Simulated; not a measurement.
# The complex V_N-V_Al in AlN (F-43m) at charge 0

Wanted: the geometry of V_N-V_Al at charge 0 in AlN (F-43m), and the states that it brings. We take a cell of 54 host atoms with 1 N and 1 Al taken out.

Method: plane-wave PAW DFT, r2SCAN; relaxation and single points of a defect supercell.

### Step 1. Set-up

The cell holds 52 atoms: 26 Al and 26 N. Cell: a = 9.269 Å, b = 9.269 Å, c = 9.269 Å, α = 60.0°, β = 60.0°, γ = 60.0°. It derives from AlN (space group F-43m). Nearest the centre at fractional (0.375, 0.375, 0.542): Al27 at 2.38 Å, Al31 at 2.38 Å, Al43 at 2.38 Å, N12 at 2.38 Å, N24 at 2.38 Å, N28 at 2.38 Å, N16 at 3.23 Å, N10 at 3.23 Å.

Coordinates:

```xyz
52
Lattice="0.0000 6.5542 6.5542 6.5542 0.0000 6.5542 6.5542 6.5542 0.0000" Properties=species:S:1:pos:R:3 pbc="T T T"
Al    0.0000    0.0000    0.0000
N     1.0924    1.0924    1.0924
Al    2.1847    2.1847    0.0000
N     3.2771    3.2771    1.0924
Al    4.3695    4.3695    0.0000
N     5.4618    5.4618    1.0924
Al    2.1847    0.0000    2.1847
N     3.2771    1.0924    3.2771
Al    4.3695    2.1847    2.1847
N     5.4618    3.2771    3.2771
Al    6.5542    4.3695    2.1847
N     7.6466    5.4618    3.2771
Al    4.3695    0.0000    4.3695
N     5.4618    1.0924    5.4618
Al    6.5542    2.1847    4.3695
N     7.6466    3.2771    5.4618
Al    8.7389    4.3695    4.3695
N     9.8313    5.4618    5.4618
Al    0.0000    2.1847    2.1847
N     1.0924    3.2771    3.2771
Al    2.1847    4.3695    2.1847
N     3.2771    5.4618    3.2771
Al    4.3695    6.5542    2.1847
N     5.4618    7.6466    3.2771
Al    2.1847    2.1847    4.3695
N     3.2771    3.2771    5.4618
Al    4.3695    4.3695    4.3695
N     7.6466    7.6466    5.4618
Al    4.3695    2.1847    6.5542
N     5.4618    3.2771    7.6466
Al    6.5542    4.3695    6.5542
N     7.6466    5.4618    7.6466
Al    8.7389    6.5542    6.5542
N     9.8313    7.6466    7.6466
Al    0.0000    4.3695    4.3695
N     1.0924    5.4618    5.4618
Al    2.1847    6.5542    4.3695
N     3.2771    7.6466    5.4618
Al    4.3695    8.7389    4.3695
N     5.4618    9.8313    5.4618
Al    2.1847    4.3695    6.5542
N     3.2771    5.4618    7.6466
Al    4.3695    6.5542    6.5542
N     5.4618    7.6466    7.6466
Al    6.5542    8.7389    6.5542
N     7.6466    9.8313    7.6466
Al    4.3695    4.3695    8.7389
N     5.4618    5.4618    9.8313
Al    6.5542    6.5542    8.7389
N     7.6466    7.6466    9.8313
Al    8.7389    8.7389    8.7389
N     9.8313    9.8313    9.8313
```

Known beforehand: the electronic dielectric constant, 4.64, and the static one, 8.51, computed on the host (DFPT, PBEsol, on the r2SCAN cell), and a cell off the functional's own equilibrium shifts the ionic part.

The cell's shortest repeat is 9.3 Å.

Spin is on, and the cell's moment is fixed at 2 μB.

### Step 2. Relaxing the atoms, r2SCAN

Each atom starts 0.05 Å or so off its site in a random direction: a symmetric start keeps its symmetry, and would miss off-centre moves and Jahn–Teller distortions. Forces are taken at one point at (¼, ¼, ¼). The moment is locked at 2 μB to get this spin state; other moments, where tried, are runs of their own.

Input file q0_M2.relax/input.yaml:

```yaml
crystal:
  lattice:
    - [0.0, 6.55418986, 6.55418986]
    - [6.55418986, 0.0, 6.55418986]
    - [6.55418986, 6.55418986, 0.0]
  atoms:
    - { symbol: Al, position: [0.0, 0.0, 0.0] }
    - { symbol: "N", position: [0.08333333, 0.08333333, 0.08333333] }
    - { symbol: Al, position: [0.0, 0.0, 0.33333333] }
    - { symbol: "N", position: [0.08333333, 0.08333333, 0.41666667] }
    - { symbol: Al, position: [0.0, 0.0, 0.66666667] }
    - { symbol: "N", position: [0.08333333, 0.08333333, 0.75] }
    - { symbol: Al, position: [0.0, 0.33333333, 0.0] }
    - { symbol: "N", position: [0.08333333, 0.41666667, 0.08333333] }
    - { symbol: Al, position: [0.0, 0.33333333, 0.33333333] }
    - { symbol: "N", position: [0.08333333, 0.41666667, 0.41666667] }
    - { symbol: Al, position: [0.0, 0.33333333, 0.66666667] }
    - { symbol: "N", position: [0.08333333, 0.41666667, 0.75] }
    - { symbol: Al, position: [0.0, 0.66666667, 0.0] }
    - { symbol: "N", position: [0.08333333, 0.75, 0.08333333] }
    - { symbol: Al, position: [0.0, 0.66666667, 0.33333333] }
    - { symbol: "N", position: [0.08333333, 0.75, 0.41666667] }
    - { symbol: Al, position: [0.0, 0.66666667, 0.66666667] }
    - { symbol: "N", position: [0.08333333, 0.75, 0.75] }
    - { symbol: Al, position: [0.33333333, 0.0, 0.0] }
    - { symbol: "N", position: [0.41666667, 0.08333333, 0.08333333] }
    - { symbol: Al, position: [0.33333333, 0.0, 0.33333333] }
    - { symbol: "N", position: [0.41666667, 0.08333333, 0.41666667] }
    - { symbol: Al, position: [0.33333333, 0.0, 0.66666667] }
    - { symbol: "N", position: [0.41666667, 0.08333333, 0.75] }
    - { symbol: Al, position: [0.33333333, 0.33333333, 0.0] }
    - { symbol: "N", position: [0.41666667, 0.41666667, 0.08333333] }
    - { symbol: Al, position: [0.33333333, 0.33333333, 0.33333333] }
    - { symbol: "N", position: [0.41666667, 0.41666667, 0.75] }
    - { symbol: Al, position: [0.33333333, 0.66666667, 0.0] }
    - { symbol: "N", position: [0.41666667, 0.75, 0.08333333] }
    - { symbol: Al, position: [0.33333333, 0.66666667, 0.33333333] }
    - { symbol: "N", position: [0.41666667, 0.75, 0.41666667] }
    - { symbol: Al, position: [0.33333333, 0.66666667, 0.66666667] }
    - { symbol: "N", position: [0.41666667, 0.75, 0.75] }
    - { symbol: Al, position: [0.66666667, 0.0, 0.0] }
    - { symbol: "N", position: [0.75, 0.08333333, 0.08333333] }
    - { symbol: Al, position: [0.66666667, 0.0, 0.33333333] }
    - { symbol: "N", position: [0.75, 0.08333333, 0.41666667] }
    - { symbol: Al, position: [0.66666667, 0.0, 0.66666667] }
    - { symbol: "N", position: [0.75, 0.08333333, 0.75] }
    - { symbol: Al, position: [0.66666667, 0.33333333, 0.0] }
    - { symbol: "N", position: [0.75, 0.41666667, 0.08333333] }
    - { symbol: Al, position: [0.66666667, 0.33333333, 0.33333333] }
    - { symbol: "N", position: [0.75, 0.41666667, 0.41666667] }
    - { symbol: Al, position: [0.66666667, 0.33333333, 0.66666667] }
    - { symbol: "N", position: [0.75, 0.41666667, 0.75] }
    - { symbol: Al, position: [0.66666667, 0.66666667, 0.0] }
    - { symbol: "N", position: [0.75, 0.75, 0.08333333] }
    - { symbol: Al, position: [0.66666667, 0.66666667, 0.33333333] }
    - { symbol: "N", position: [0.75, 0.75, 0.41666667] }
    - { symbol: Al, position: [0.66666667, 0.66666667, 0.66666667] }
    - { symbol: "N", position: [0.75, 0.75, 0.75] }
  host:
    repeats: [3, 3, 3]
    atoms:
      - { symbol: Al, position: [0.0, 0.0, 0.0] }
      - { symbol: "N", position: [0.25, 0.25, 0.25] }
basis:
  ecutwfc: 500
  xc_grid: 2
hamiltonian:
  xc: r2scan
  pseudopotentials: { kind: paw, paw: { folder: soft_1 } }
kpoints:
  mp_grid: { grid: [1, 1, 1], shift: [0.25, 0.25, 0.25] }
magnetization:
  spin_polarized: true
  initial_magnetization: 2
  spin_locking: { lock_magnetization: hard }
scf:
  occupations: { method: fixed }
  max_iter: 80
output:
  forces: true
  charged_corrections:
    epsilon: 4.64
    static_epsilon: 8.51
    defect_position: [0.375, 0.375, 0.541667]
relax:
  f_tol: 0.02
  max_steps: 80
  random_displacement: { amplitude: 0.05, seed: 3565 }
checkpoint:
  write: "../q0_M2.relax.run"
  compress: false
  write_wavefunctions: true
  write_every: 100000
```

The run is started by

```console
$ dft run input.yaml --threads 4 --pin off --max-ram 7536MiB --backend cpu --events-out ev --progress --plain --runs-dir out
```

Numbers of over 12 decimals in the logs are rounded to 6 here.

What it wrote:

```text
[... repeated set-up lines and file paths are left out, and long positions are rounded to six places ...]
Warning: This run holds its total moment fixed (magnetization.spin_locking.lock_magnetization: hard) and mixes its density by anderson or broyden (scf.mixing.algorithm, typed or taken by auto). [...]
Engine: dft, aarch64-unknown-linux-gnu
Pseudopotentials: kind: paw
Pseudopotential: Al, paw, valence charge 3, recommended cutoff 500 eV (meta_gga), soft_1/Al.paw
Pseudopotential: N, paw, valence charge 5, recommended cutoff 500 eV (meta_gga), soft_1/N.paw
Functional definition: r2SCAN
  parameter k0 = 0.174
  parameter k1 = 0.065
  parameter a1 = 4.9479
  exchange = r2scan_x(k0 = k0, k1 = k1, a1 = a1)
  correlation = r2scan_c
Crystal: 52 atoms, lattice volume = 563.102 Å³
Basis set: ecut = 500 eV, 14331 PW (Γ), exchange–correlation on 144×144×144 points (8 copies of the dense FFT grid, shifted against one another)
Bands: 157, of which v1, the nominal top of the filled ones, is band 104 counted from 1 (103 counted from 0)
Symmetry: 1 space group operations
k-points: 1
Non-local potential: Al, projectors of the file, l = 0: 2, l = 1: 2, l = 2: 1
Non-local potential: N, projectors of the file, l = 0: 2, l = 1: 2, l = 2: 1
PAW form: soft (Blöchl's): semilocal exchange-correlation on the pseudo side does not see the compensation charge
PAW frozen core: Al, regenerated for the run's functional (the file was generated under x = pbe(κ = 0.804, μ = 0.219515), c = pbe(β = 0.066725))
PAW frozen core: N, regenerated for the run's functional (the file was generated under x = pbe(κ = 0.804, μ = 0.219515), c = pbe(β = 0.066725))
PAW one-centre angular grid: Al, 302 points (default); XC on 160 Gauss nodes
PAW one-centre angular grid: N, 302 points (default); XC on 160 Gauss nodes
Initial density: superposition of atomic densities (chi_scale 0.1, normalization cell, long waves kept (reshape's long-wave potential 0.13 eV rms))
Starting moments: Σ|m| = 2 μB on 52 of 52 sites
Initial wavefunctions: pseudopotential atomic-orbital guess
Functional: x = r2scan, c = r2scan; τ floored in thin density (d = 2e-4 eV/Å³)
SCF iter   1: F=—  HF=-24155.077295 eV  |F-HF|=—  |Δ(HF+E_count)|=         —  Δρ=6.75e-2 (↑6.64e-2 ↓6.75e-2)  dr2=1.26e2  dr2_τ=3.55e0  dr2_m=3.91e-1  M=2.000 μB ∫|m|=2.017 μB  β_m=1.20  ethr=3.10e-3  ⟨swp⟩=5.0  Hψ=1038  notcnv=0  defer=98
preconditioner: auto → Resta (q_TF=auto, 2.311 Å⁻¹)  ε∞=3.3  [insulator: Δε(μ)=0.119 eV  Ē_g=14.930 eV  n_scr=112 (ndim 8)  ℏωp=22.6 eV  f_vac=0.000  ε∞_Penn≈3.3]
spin=Collinear: Resta preconditioning applied to the charge; magnetization (m = ρ↑ − ρ↓) channel mixes plain (no charge-response kernel on spin).
SCF iter   2: F=—  HF=-24130.882340 eV  |F-HF|=—  |Δ(HF+E_count)|=    2.42e1  Δρ=3.46e-2 (↑3.46e-2 ↓3.42e-2)  dr2=3.40e1  dr2_τ=2.80e-1  dr2_m=7.90e-3  M=2.000 μB ∫|m|=2.187 μB  β_m=1.20  ethr=3.10e-3  ⟨swp⟩=3.0  Hψ=549  notcnv=0  defer=102  κ⁻¹=1.0e0(r=1)
SCF iter   3: F=—  HF=-24127.036258 eV  |F-HF|=—  |Δ(HF+E_count)|=    3.85e0  Δρ=1.92e-2 (↑1.75e-2 ↓1.92e-2)  dr2=4.68e0  dr2_τ=5.28e-2  dr2_m=7.59e-2  M=2.000 μB ∫|m|=2.264 μB  β_m=1.20  ethr=3.10e-3  ⟨swp⟩=3.0  Hψ=493  notcnv=0  defer=102  κ⁻¹=7.2e-2(r=2)
SCF iter   4: F=—  HF=-24127.654250 eV  |F-HF|=—  |Δ(HF+E_count)|=   6.18e-1  Δρ=1.52e-2 (↑1.25e-2 ↓1.52e-2)  dr2=3.23e0  dr2_τ=2.91e-2  dr2_m=5.91e-2  M=2.000 μB ∫|m|=2.305 μB  β_m=1.20  ethr=2.25e-3  ⟨swp⟩=2.0  Hψ=437  notcnv=0  defer=102  κ⁻¹=9.2e-3(r=3)
SCF iter   5: F=—  HF=-24127.699745 eV  |F-HF|=—  |Δ(HF+E_count)|=   4.55e-2  Δρ=8.82e-3 (↑8.79e-3 ↓8.82e-3)  dr2=1.43e0  dr2_τ=1.26e-2  dr2_m=1.60e-3  M=2.000 μB ∫|m|=2.293 μB  β_m=1.20  ethr=1.55e-3  ⟨swp⟩=2.5  Hψ=365  notcnv=0  defer=102  κ⁻¹=6.2e-3(r=4)
SCF iter   6: F=—  HF=-24127.751060 eV  |F-HF|=—  |Δ(HF+E_count)|=   5.13e-2  Δρ=5.12e-3 (↑3.44e-3 ↓5.12e-3)  dr2=3.06e-1  dr2_τ=4.67e-3  dr2_m=2.24e-2  M=2.000 μB ∫|m|=2.319 μB  β_m=1.20  ethr=6.87e-4  ⟨swp⟩=2.5  Hψ=328  notcnv=0  defer=102  κ⁻¹=7.1e-4(r=5)
SCF iter   7: F=—  HF=-24127.791778 eV  |F-HF|=—  |Δ(HF+E_count)|=   4.07e-2  Δρ=2.70e-3 (↑1.51e-3 ↓2.70e-3)  dr2=9.39e-2  dr2_τ=8.47e-4  dr2_m=6.16e-3  M=2.000 μB ∫|m|=2.296 μB  β_m=1.20  ethr=1.47e-4  ⟨swp⟩=2.5  Hψ=456  notcnv=0  defer=102  κ⁻¹=3.7e-4(r=6)
SCF iter   8: F=—  HF=-24127.797592 eV  |F-HF|=—  |Δ(HF+E_count)|=   5.81e-3  Δρ=8.19e-4 (↑6.80e-4 ↓8.19e-4)  dr2=8.16e-3  dr2_τ=1.28e-4  dr2_m=3.47e-4  M=2.000 μB ∫|m|=2.284 μB  β_m=1.20  ethr=4.51e-5  ⟨swp⟩=3.0  Hψ=402  notcnv=0  defer=102  κ⁻¹=1.1e-4(r=7)
SCF iter   9: F=—  HF=-24127.799079 eV  |F-HF|=—  |Δ(HF+E_count)|=   1.49e-3  Δρ=4.77e-4 (↑4.47e-4 ↓4.77e-4)  dr2=3.57e-3  dr2_τ=3.90e-5  dr2_m=2.93e-5  M=2.000 μB ∫|m|=2.278 μB  β_m=1.20  ethr=3.92e-6  ⟨swp⟩=2.0  Hψ=491  notcnv=0  defer=102  κ⁻¹=2.3e-5(r=8)
SCF iter  10: F=—  HF=-24127.799689 eV  |F-HF|=—  |Δ(HF+E_count)|=   6.10e-4  Δρ=3.25e-4 (↑2.10e-4 ↓3.25e-4)  dr2=1.14e-3  dr2_τ=2.36e-5  dr2_m=1.21e-4  M=2.000 μB ∫|m|=2.275 μB  β_m=1.20  ethr=1.71e-6  ⟨swp⟩=2.0  Hψ=404  notcnv=0  defer=102  κ⁻¹=1.7e-5(r=8)
[...]
relax step   3: F+E_penalty+E_count = -24129.57657340 eV  Δ(F+E_penalty+E_count) = -4.761e-1 eV  max|allowed force component| = 2.129e-1 eV/Å  Δτ_max = 0.0966 Å  (9 SCF iters, dr2 threshold 6.71e-5 eV, accepted)
relax step   4: F+E_penalty+E_count = -24129.59716025 eV  Δ(F+E_penalty+E_count) = -2.059e-2 eV  max|allowed force component| = 1.507e-1 eV/Å  Δτ_max = 0.0486 Å  (9 SCF iters, dr2 threshold 2.83e-6 eV, accepted)
relax step   5: F+E_penalty+E_count = -24129.60681120 eV  Δ(F+E_penalty+E_count) = -9.651e-3 eV  max|allowed force component| = 4.743e-2 eV/Å  Δτ_max = 0.0206 Å  (10 SCF iters, dr2 threshold 1.42e-6 eV, accepted)
[...]
relax step   6: F+E_penalty+E_count = -24129.60755524 eV  Δ(F+E_penalty+E_count) = -7.440e-4 eV  max|allowed force component| = 1.110e-2 eV/Å  Δτ_max = 0.0053 Å  (10 SCF iters, accepted)
NSCF: frozen V_eff on 1 k-points
the band table was solved once a step of the walk had ended and its energy, with any forces and stress, was formed, with the checks that follow a solve (1933 applications of the Hamiltonian). They found nothing against the state; [...]
iter 1 solved again at ethr=7.47e-12 eV; its pass at ethr=3.10e-3 eV (dr2=1.55e-8 eV) is discarded
SCF iter   1: F=—  HF=-24129.607555 eV  |F-HF|=—  |Δ(HF+E_count)|=         —  Δρ=1.16e-6 (↑9.47e-7 ↓1.16e-6)  dr2=1.55e-8  dr2_τ=2.51e-10  dr2_m=7.34e-10  M=2.000 μB ∫|m|=2.292 μB  β_m=1.20  ethr=7.47e-12  ⟨swp⟩=1.0  Hψ=876  notcnv=0
SCF iter   2: F=-24129.607555 eV  HF=-24129.607555 eV  |F-HF|=2.20e-9  |Δ(HF+E_count)|=   3.96e-9  Δρ=7.93e-7 (↑6.91e-7 ↓7.93e-7)  dr2=8.78e-9  dr2_τ=7.71e-11  dr2_m=1.16e-10  M=2.000 μB ∫|m|=2.292 μB  ethr=7.47e-12  ⟨swp⟩=2.5  Hψ=609  notcnv=0
SCF 7 converged in 2 iterations: F = -24129.607555 eV  dr2 = 8.78e-9
NSCF: frozen V_eff on 1 k-points
the band table was solved once a step of the walk had ended and its energy, with any forces and stress, was formed, with the checks that follow a solve (1276 applications of the Hamiltonian). They found nothing against the state; [...]
SCF converged after 2 iterations
Stability not checked: this state was not tested for a lower state beside it, because the mixer in use, unlike msr1, does not test its closes by its own steps (another_mixer; see scf.mixing.algorithm and scf.lower_state_search)
Magnetization: 2.0000 μB (105.0000 up, 103.0000 down)
Absolute magnetization: 2.2970 μB (∫|ρ↑−ρ↓|, with the PAW one-centre terms)
Spin contamination: 0.0258 ħ² per cell (⟨S²⟩ above its minimum at these occupations)
Per-site moments (μB) at R_I (Å): [(1.963479071056281e-5, 0.779365), (-0.00204093, 0.774259), (7.246967915756084e-5, 0.774259), [... 49 left out ...]
Free energy (F): -24129.607555 eV
Harris-Foulkes:  -24129.607555 eV  (|F-HF|=2.20e-9)
Internal energy: -24129.607555 eV  (E = F + TS)
E sigma→0 (E₀):  -24129.607555 eV
Fermi energy:    7.153608 (↑ 7.130056, ↓ 7.153608) eV
--- Per-component energies (eV) ---
  E_band       = 211.853181
  E_kinetic    = 4092.852117
  E_local      = -5950.283515  (includes V_loc(G=0)·N_el)
  E_nonlocal   = 1135.699781
  E_hartree    = 2232.017350
  E_xc         = -2496.033629
  E_vxc        = -3053.833744  (∫ρ·V_xc dr)
  E_paw        = -15729.491269  (= ΣΔE_a)
  E_vpaw       = -639.665738  (= ΣTr[D̂ρ^β])
  E_aug_tail   = -0.000193  (compensation charges beyond the density's cutoff)
  E_vtau       = 163.049606  (kinetic-family band-sum trace: ∫τ·v_τ [+ j·A + Jᵃ·Aᵃ] dr)
  E_ewald      = -7412.036701
  E_core_change = -2.331495  (= ΣΔE_core)
  E_smearing   = -0.000000  (= −TS)
  E_closure    = 0.000000  (closes the sum)
  Σ components = -24129.607555   (vs F -24129.607555, Δ=0.00e0)
--- Forces (eV/Å), atoms counted from 1 ---
  atom   1  Al    -0.00284179     0.00170096     0.00008834
  atom   2  N      0.00493165    -0.00163834    -0.00536759
  [... 9 atoms left out ...]
  atom  12  N      0.00102694     0.00208410     0.00196125
  [... 3 atoms left out ...]
  atom  16  N      0.00384386    -0.00562575    -0.00148731
  [... 7 atoms left out ...]
  atom  24  N      0.00349852    -0.00077050    -0.00199071
  [... 2 atoms left out ...]
  atom  27  Al     0.00467592     0.00544460     0.00369158
  atom  28  N      0.00760877     0.00303765    -0.00241120
  [... 2 atoms left out ...]
  atom  31  Al    -0.00701460     0.00044594    -0.00227546
  [... 1 atom left out ...]
  atom  33  Al     0.00213378    -0.00782659     0.00509721
  [... 5 atoms left out ...]
  atom  39  Al    -0.00094658    -0.00055701     0.00242466
  [... 3 atoms left out ...]
  atom  43  Al    -0.00343645    -0.00149362    -0.00170419
  [... 1 atom left out ...]
  atom  45  Al    -0.01065474     0.00967770     0.00664617
  [... 7 atoms left out ...]
  max |Σ_I F_I| component: 4.95e-3 eV/Å
--- Band table (eV) ---
  k-point 0 ↑: bands = ["-9.3825", "-8.6696", "-8.2876", "-8.2621", [... 149 left out ...] "17.4989", "17.5555", "17.9205", "18.0338"]
  k-point 0 ↓: bands = ["-9.3224", "-8.6024", "-8.2440", "-8.2128", [... 149 left out ...] "17.5384", "17.6276", "17.9787", "18.0853"]
--- Relaxed structure (6 steps of the walk, 6 accepted, 0 SCFs on fresh bases) ---
  F+E_penalty+E_count = -24129.60755524 eV   max|allowed force component| = 1.110e-2 eV/Å
  atoms:
    - { symbol: Al, position: [-0.000262, 0.000961, -0.000373] }
    - { symbol: N, position: [0.082465, 0.083571, 0.085055] }
    [... 9 atoms left out ...]
    - { symbol: N, position: [0.056688, 0.425931, 0.760024] }
    [... 3 atoms left out ...]
    - { symbol: N, position: [0.085114, 0.749104, 0.416187] }
    [... 7 atoms left out ...]
    - { symbol: N, position: [0.424735, 0.058022, 0.759939] }
    [... 2 atoms left out ...]
    - { symbol: Al, position: [0.335086, 0.336333, 0.333212] }
    - { symbol: N, position: [0.426248, 0.427398, 0.761777] }
    [... 2 atoms left out ...]
    - { symbol: Al, position: [0.335339, 0.663198, 0.332451] }
    [... 1 atom left out ...]
    - { symbol: Al, position: [0.330834, 0.669830, 0.665420] }
    [... 5 atoms left out ...]
    - { symbol: Al, position: [0.666723, 0.003043, 0.665505] }
    [... 3 atoms left out ...]
    - { symbol: Al, position: [0.661884, 0.336595, 0.332473] }
    [... 1 atom left out ...]
    - { symbol: Al, position: [0.668634, 0.331997, 0.665394] }
    [... 7 atoms left out ...]
```

Run time: 3.4 min. Hardware: 4 threads of Arm Neoverse N1, shared host; peak memory 1.7 GiB; 14 min of CPU time.

The steps of the relaxation:

```tsv
step	energy less that of the first step (eV)	largest force component (eV/Å)
1	0.0000	2.1436
2	-1.3004	1.0358
3	-1.7766	0.2129
4	-1.7972	0.1507
5	-1.8068	0.0474
6	-1.8076	0.0111
```

The atoms that moved most (Å, from the sites as typed, ahead of the random displacement, the mean shift of all atoms taken out):

```tsv
atom	dx	dy	dz	length
N28	0.140	0.140	0.132	0.238
N12	0.119	-0.109	-0.115	0.198
N24	-0.109	0.118	-0.114	0.197
Al43	0.008	-0.037	-0.011	0.039
Al31	-0.036	0.007	-0.011	0.039
Al27	0.011	0.011	0.030	0.034
Al25	0.012	0.013	-0.028	0.033
Al45	-0.025	0.005	0.003	0.026
```

The largest force component ends at 0.0111 eV/Å, within the tolerance of 0.02 eV/Å. The energy fell by 1.81 eV, counted from the randomly displaced start.

Neighbours of the ideal centre at the end:

```tsv
atom	distance (Å)
Al27	2.353
Al43	2.355
Al31	2.363
N24	2.564
N12	2.572
N28	2.611
N22	3.209
N38	3.210
N10	3.214
Al39	3.216
N44	3.216
Al23	3.219
N16	3.220
N32	3.221
Al11	3.225
Al17	3.226
```

(Continued in part 2 of 2.)

[Logs are printed without paths, hosts, clocks, repeated set-up lines and the standing remarks that a program may print on its own settings, such as how far it seeks lower states.]

[Hosts, paths, dates, database ids (printed as entryN), source tags and the programs' standing remarks are cut or masked in the printed files.]

[A defect's name tells the site on which it was built; relaxed atoms can leave that site.]

[For some hosts the program warned that the k-mesh of the response run may be too coarse for force constants and the static dielectric constant; such warnings are not shown here.]
